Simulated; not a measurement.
# F_Br in CsBr (Pm-3m), charge +1, part 2 of 2

Wanted: the geometry of F_Br at charge +1 in CsBr (Pm-3m), and the states that it brings. We take a cell of 54 host atoms with 1 Br taken out and 1 F put in.

Plane-wave PAW DFT, PBEsol; relaxation and single points of a defect supercell at fixed charge in a uniform background.

So far: The starting structure; Relaxing the atoms, PBEsol; Relaxing the atoms.

### Step 4. Single point

Level of this step: plane-wave PAW DFT, PBEsol; single point of a charged defect supercell on the structure relaxed with PBEsol; PAW set soft_1.

Defect states can disperse in a cell of this size, so the energy is taken again at a 2×2×2 shifted mesh, on the relaxed structure. This run also reports how far each state near the gap is spread, and the spin density at the nuclei.

The sampling is now a 2×2×2 shifted mesh.

qp1_M1.point/input.yaml reads:

```yaml
crystal:
  checkpoint: "../qp1_M1.relax_smeared.run"
  host: checkpoint
total_charge: 1
basis:
  ecutwfc: 420
  xc_grid: 2
hamiltonian:
  xc: pbesol
  pseudopotentials: { kind: paw, paw: { folder: soft_1 }, xc_functional: pbe }
kpoints:
  mp_grid: { grid: [2, 2, 2], shift: [0.5, 0.5, 0.5] }
magnetization:
  spin_polarized: true
  initial_magnetization: 1
  spin_locking: { lock_magnetization: hard }
scf:
  occupations: { method: fermi_dirac, width: 0.01 }
  max_iter: 100
output:
  forces: true
  eigenvalues: true
  charged_corrections:
    epsilon: 2.98
    static_epsilon: 12.13
    defect_position: [0.5, 0.5, 0.5]
  eigenstates: { localisation: true }
  populations: true
  efg: {}
checkpoint:
  read: "../qp1_M1.relax_smeared.run"
  write: "../qp1_M1.point.run"
  compress: false
  write_wavefunctions: false
  write_every: 100000
```

Run with:

```sh
dft run input.yaml --threads 4 --pin off --max-ram 15073MiB --backend cpu --events-out ev --progress --plain --runs-dir out
```

Numbers of over 12 decimals in the logs are rounded to 6 here.

The program printed:

```text
[...]
crystal.checkpoint: the structure is that of <dir>, a `relax` run, at its step 18: its result, under pbesol at a charge of 1 e; 54 atoms read, 0 with a starting moment; crystal.structure_sha256 for this input is
Cs: output.efg is read without spin–orbit coupling, which moves field gradients at and beside such atoms by some per cent and up to a factor of two; PAW files take it under magnetization.noncollinear and magnetization.spin_orbit
[...]
Crystal: 54 atoms, lattice volume = 2061.928 Å³
Basis set: ecut = 420 eV, 40339 PW (Γ), exchange–correlation on 180×180×180 points (8 copies of the dense FFT grid, shifted against one another)
Bands: 270, of which v1, the nominal top of the filled ones, is band 216 counted from 1 (215 counted from 0)
Symmetry: 1 space group operations
[...]
k-points: 4 of 8 (time reversal used)
[...]
SCF iter   1: F=—  HF=-222866.817149 eV  |F-HF|=—  |Δ(HF+E_count)|=         —  Δρ=4.54e-4 (↑4.24e-6 ↓4.54e-4)  dr2=4.66e-3  dr2_m=9.87e-4  M=1.000 μB ∫|m|=1.022 μB  β_m=0.30  ethr=1.22e-6  ⟨swp⟩=6.5  Hψ=19117  notcnv=0
[...]
spin=Collinear: Kerker preconditioning applied to the charge; magnetization (m = ρ↑ − ρ↓) channel mixes plain (no charge-response kernel on spin).
SCF iter   2: F=—  HF=-222866.816978 eV  |F-HF|=—  |Δ(HF+E_count)|=   1.71e-4  Δρ=3.21e-4 (↑1.27e-5 ↓3.21e-4)  dr2=2.36e-3  dr2_m=4.96e-4  M=1.000 μB ∫|m|=1.022 μB  β_m=0.65  ethr=1.08e-6  ⟨swp⟩=1.0  Hψ=2160  notcnv=0
[...]
SCF iter  12: F=-222866.816288 eV  HF=-222866.816288 eV  |F-HF|=1.05e-9  |Δ(HF+E_count)|=   3.14e-9  Δρ=7.34e-8 (↑6.23e-8 ↓7.34e-8)  dr2=2.04e-9  dr2_m=1.19e-11  M=1.000 μB ∫|m|=1.022 μB  ethr=4.81e-12  ⟨swp⟩=3.2  Hψ=4300  notcnv=0
SCF 1 converged in 12 iterations: F = -222866.816288 eV  dr2 = 2.04e-9
[...]
SCF converged after 12 iterations
Stability checked in part: among states of this total moment the steps that led to this state did not find it unstable. No probe was made; neither looks for a lower state of another moment (fixed_total_moment; see scf.lower_state_search)
Magnetization: 1.0000 μB (216.0000 up, 215.0000 down)
Absolute magnetization: 1.0164 μB (∫|ρ↑−ρ↓|, with the PAW one-centre terms)
[...]
Per-site moments (μB) at R_I (Å): [(0.000971864, 1.512988), (0.022811, 1.478752), (0.000958517, 1.513518), [... 51 left out ...]
Free energy (F): -222866.816288 eV
[...]
Internal energy: -222866.799124 eV  (E = F + TS)
E sigma→0 (E₀):  -222866.807706 eV
Entropy (-TS):   -0.017164 eV (-0.318 meV/atom)
Fermi energy:    3.100711 (↑ 5.571206, ↓ 3.099318) eV
[...]
--- Forces (eV/Å), atoms counted from 1 ---
  atom   1  Cs    -0.00148070     0.00071025     0.00130483
  atom   2  Br    -0.00025533    -0.00149064    -0.00162339
  [... 7 atoms left out ...]
  atom  10  Br     0.00817802     0.00284521     0.00399559
  [... 16 atoms left out ...]
  atom  27  Cs     0.00000421    -0.00226642    -0.00349483
  atom  28  F     -0.00666696    -0.00086758    -0.00357178
  atom  29  Cs     0.00029346    -0.00299745     0.00349913
  [... 3 atoms left out ...]
  atom  33  Cs    -0.00052586     0.00308252    -0.00311012
  [... 1 atom left out ...]
  atom  35  Cs    -0.00106173     0.00199611     0.00138964
  [... 9 atoms left out ...]
  atom  45  Cs     0.00205299    -0.00256817    -0.00224052
  [... 1 atom left out ...]
  atom  47  Cs     0.00381064    -0.00467327     0.00528683
  [... 3 atoms left out ...]
  atom  51  Cs     0.00327839     0.00330667    -0.00451452
  [... 1 atom left out ...]
  atom  53  Cs     0.00197940    -0.00073428     0.00157005
  [... 1 atom left out ...]
  max |Σ_I F_I| component: 8.21e-6 eV/Å
--- PAW observables at the nuclei: V_zz in 10²¹ V/m², potentials from the cell's mean, atoms counted from 1 ---
  [... 18 lines on atoms farther from the defect left out ...]
  atom  10  Br V_zz =    +3.531298   η = 0.0011   by run symmetry: allowed
            electrostatic potential = -4907.870999 V   contact ρ = 300928.226059 e/Å³   contact ρ_s (e/Å³): all electrons -0.007020, valence -0.014230
  [... 32 lines on atoms farther from the defect left out ...]
  atom  27  Cs V_zz =    +3.796218   η = 0.0599   by run symmetry: allowed
[...]
atom  28  F  V_zz =    +1.213167   η = 0.0290   by run symmetry: allowed
[...]
atom  29  Cs V_zz =    +3.801858   η = 0.0419   by run symmetry: allowed
[...]
atom  33  Cs V_zz =    +3.809078   η = 0.0397   by run symmetry: allowed
[...]
atom  35  Cs V_zz =    +3.796597   η = 0.0277   by run symmetry: allowed
[...]
atom  45  Cs V_zz =    -4.599302   η = 0.2455   by run symmetry: allowed
[...]
atom  47  Cs V_zz =    -4.728600   η = 0.2468   by run symmetry: allowed
[...]
atom  51  Cs V_zz =    -4.688424   η = 0.2469   by run symmetry: allowed
[...]
atom  53  Cs V_zz =    -4.667978   η = 0.2481   by run symmetry: allowed
[...]
--- Charged-cell corrections in eV (Makov–Payne, q = +1.000 e, ε = 2.980 of the electrons, 12.130 with the ions) ---
[...]
E_corr1          = +0.538583  (monopole, q²α_M/2εL)
  F Makov-Payne    = n/a  (the rows are of the electrons' constant alone; dft place-levels tells what screens the charge)
[...]
--- Band table (eV; the first three rows and the last of 8) ---
[...]
[... further k-points left out ...]
--- Löwdin populations: 54 sites ---
  site symbol       q [e]    m [muB]
     0     Cs      8.2424     0.0004
     1     Br      7.6451     0.0250
  [... 7 atoms left out ...]
     9     Br      7.6328     0.0445
  [... 16 atoms left out ...]
    26     Cs      8.2290     0.0004
    27      F      7.7623     0.0408
    28     Cs      8.2290     0.0004
  [... 3 atoms left out ...]
    32     Cs      8.2290     0.0004
  [... 1 atom left out ...]
    34     Cs      8.2290     0.0003
  [... 9 atoms left out ...]
    44     Cs      8.2166     0.0001
  [... 1 atom left out ...]
    46     Cs      8.2164     0.0001
  [... 3 atoms left out ...]
    50     Cs      8.2165     0.0001
  [... 1 atom left out ...]
    52     Cs      8.2166     0.0001
  [... 1 atom left out ...]
  spilling = 0.005301 (of n_electrons = 431.000000)
```

It took 9.1 min on 4 threads of Arm Neoverse V1, shared host; peak memory 10 GiB.

Under PBEsol at a 2×2×2 shifted mesh the largest force component on this structure is 0.01 eV/Å.

From eigenstates.tsv, first k-point; energies on the run's zero. The participation number counts the atoms that a state is spread over, of 54; bands count from 0.

| spin | band | energy (eV) | occupation | participation | largest share on | share |
| --- | --- | --- | --- | --- | --- | --- |
| down | 210 | 3.042 | 1.00 | 18.7 | Br54 | 0.13 |
| down | 211 | 3.047 | 0.99 | 14.4 | Br38 | 0.13 |
| down | 212 | 3.062 | 0.98 | 15.5 | Br50 | 0.11 |
| down | 213 | 3.071 | 0.95 | 13.0 | Br46 | 0.21 |
| down | 214 | 3.092 | 0.67 | 25.4 | Br42 | 0.06 |
| down | 215 | 3.103 | 0.41 | 20.6 | Br46 | 0.15 |
| down | 216 | 8.072 | 0.00 | 42.9 | F28 | 0.06 |
| down | 217 | 8.315 | 0.00 | 43.4 | Cs27 | 0.04 |
| down | 218 | 8.341 | 0.00 | 46.6 | Cs1 | 0.03 |
| down | 219 | 8.591 | 0.00 | 29.3 | F28 | 0.09 |
| down | 220 | 8.628 | 0.00 | 36.5 | Cs29 | 0.04 |
| up | 210 | 3.012 | 1.00 | 20.1 | Br38 | 0.11 |
| up | 211 | 3.016 | 1.00 | 16.5 | Br54 | 0.15 |
| up | 212 | 3.018 | 1.00 | 15.7 | Br38 | 0.12 |
| up | 213 | 3.033 | 1.00 | 18.3 | Br38 | 0.10 |
| up | 214 | 3.066 | 1.00 | 27.1 | Br42 | 0.05 |
| up | 215 | 3.070 | 1.00 | 28.2 | Br42 | 0.05 |
| up | 216 | 8.067 | 0.00 | 42.7 | F28 | 0.06 |
| up | 217 | 8.313 | 0.00 | 43.4 | Cs27 | 0.04 |
| up | 218 | 8.338 | 0.00 | 46.7 | Cs1 | 0.03 |
| up | 219 | 8.586 | 0.00 | 29.0 | F28 | 0.09 |
| up | 220 | 8.626 | 0.00 | 36.4 | Cs29 | 0.04 |

Löwdin populations of the atoms near the centre, and their excess over far atoms of the same element, which can also hold differences between inequivalent host sites (the log counts sites from 0):

| atom | distance from the centre (Å) | electrons | excess |
| --- | --- | --- | --- |
| F28 | 1.22 | 7.762 | - |
| Cs47 | 3.47 | 8.216 | -0.026 |
| Cs51 | 3.48 | 8.217 | -0.025 |
| Cs45 | 3.48 | 8.217 | -0.025 |
| Cs53 | 3.48 | 8.217 | -0.025 |
| Cs29 | 3.79 | 8.229 | -0.013 |
| Cs27 | 3.79 | 8.229 | -0.013 |
| Cs35 | 3.79 | 8.229 | -0.013 |

The largest moments in the atoms' spheres: Br46 0.10, Br50 0.04, Br42 0.04, Br38 0.04, Br54 0.04, Br10 0.04 μB.

Contact couplings A = (2/3) μ0 ge μB gN μN ρs / (2S h), for each element's most abundant magnetic isotope:

| atom | isotope | distance from the centre (Å) | contact spin density (e/Å³) | A (MHz) |
| --- | --- | --- | --- | --- |
| F28 | 19F | 1.22 | 0.0115 | 7.2 |
| Br46 | 79Br | 4.54 | -0.0376 | -6.3 |
| Br50 | 79Br | 7.32 | -0.0202 | -3.4 |
| Br42 | 79Br | 7.32 | -0.0202 | -3.4 |
| Br38 | 79Br | 7.32 | -0.0200 | -3.3 |
| Br54 | 79Br | 7.32 | -0.0195 | -3.2 |
| Br44 | 79Br | 5.98 | -0.0176 | -2.9 |
| Br40 | 79Br | 5.98 | -0.0176 | -2.9 |
| Br48 | 79Br | 5.97 | -0.0175 | -2.9 |
| Br52 | 79Br | 5.98 | -0.0174 | -2.9 |

From the caveats of place-levels on the PBEsol run of this state at a 2×2×2 shifted mesh, each cut to its opening words:

- charge +1 (1 μB): how wide its charge is, is not read beside other atoms or cores, and a band state would take no correction
- charge +1 (1 μB): a band-filling correction moves a carrier to the host's band edge, which changes its energy by -0.130 eV

### Step 5. Results

| Quantity | Value |
| --- | --- |
| charge | +1 |
| total moment | 1.00 μB, locked in the input |
| energy gained in the first finished relaxation of this state as set up | 0.37 eV, from the randomly displaced start |
| largest displacement from the ideal sites | 1.23 Å |
| neighbours of F28 | Cs 2.92, Cs 2.92, Cs 2.92, Cs 2.93, Br 3.32, Br 4.38, Br 4.38, Br 4.39, Br 4.39 Å |
| move of F28 off its site | 1.23 Å |
| states at the filling edge | filled in part |
| largest moment in an atom's sphere | 0.10 μB on Br46 |

**Reading.** At charge +1 the cell relaxes by 0.37 eV from its start (a figure that depends in part on that start) in its first finished relaxation; after the last one (PBEsol) atoms stand up to 1.23 Å from the ideal sites. place-levels (PBEsol) holds charge +1 at 1 μB, and puts (+1/0) at 0.00 eV (with band filling) above the valence top, with a gap of 4.45 eV. The energy fell by 0.372 eV from the randomly displaced start; against the sites as typed, F28 ends farthest off, by 1.23 Å, once the mean shift is taken out. F28 ends 1.22 Å from where it was put, so the defect's name tells the start alone. Against a neutral run at the same places, place-levels reads the difference in charge as wide (4.76 Å where it is widest against the cell, wide from 2.20 Å); the carrier so read can be that of either run. Under PBEsol at a 2×2×2 shifted mesh, some levels at the filling edge are filled in part, under a smearing of 0.01 eV. Under PBEsol at a 2×2×2 shifted mesh, the place-levels run that reads this state adds a band-filling term of -0.13 eV, which it does where it finds carriers beyond a band edge of the host. Under PBEsol the spin or a carrier reads as spread out; as far as it is, those hyperfine couplings shrink as the cell grows and aren't those of a centre alone. Fixed occupations did not converge here, and a width of 0.01 eV did. What this leaves open: PBEsol makes the gap too small and tends to spread out bound carriers; spin–orbit coupling, which can matter with heavy atoms, is left out.

[Logs are printed without paths, hosts, clocks, repeated set-up lines and the standing remarks that a program may print on its own settings, such as how far it seeks lower states.]

[Hosts, paths, dates, database ids (printed as entryN), source tags and the programs' standing remarks are cut or masked in the printed files.]

[A defect's name tells the site on which it was built; relaxed atoms can leave that site.]

[For some hosts the program warned that the k-mesh of the response run may be too coarse for force constants and the static dielectric constant; such warnings are not shown here.]
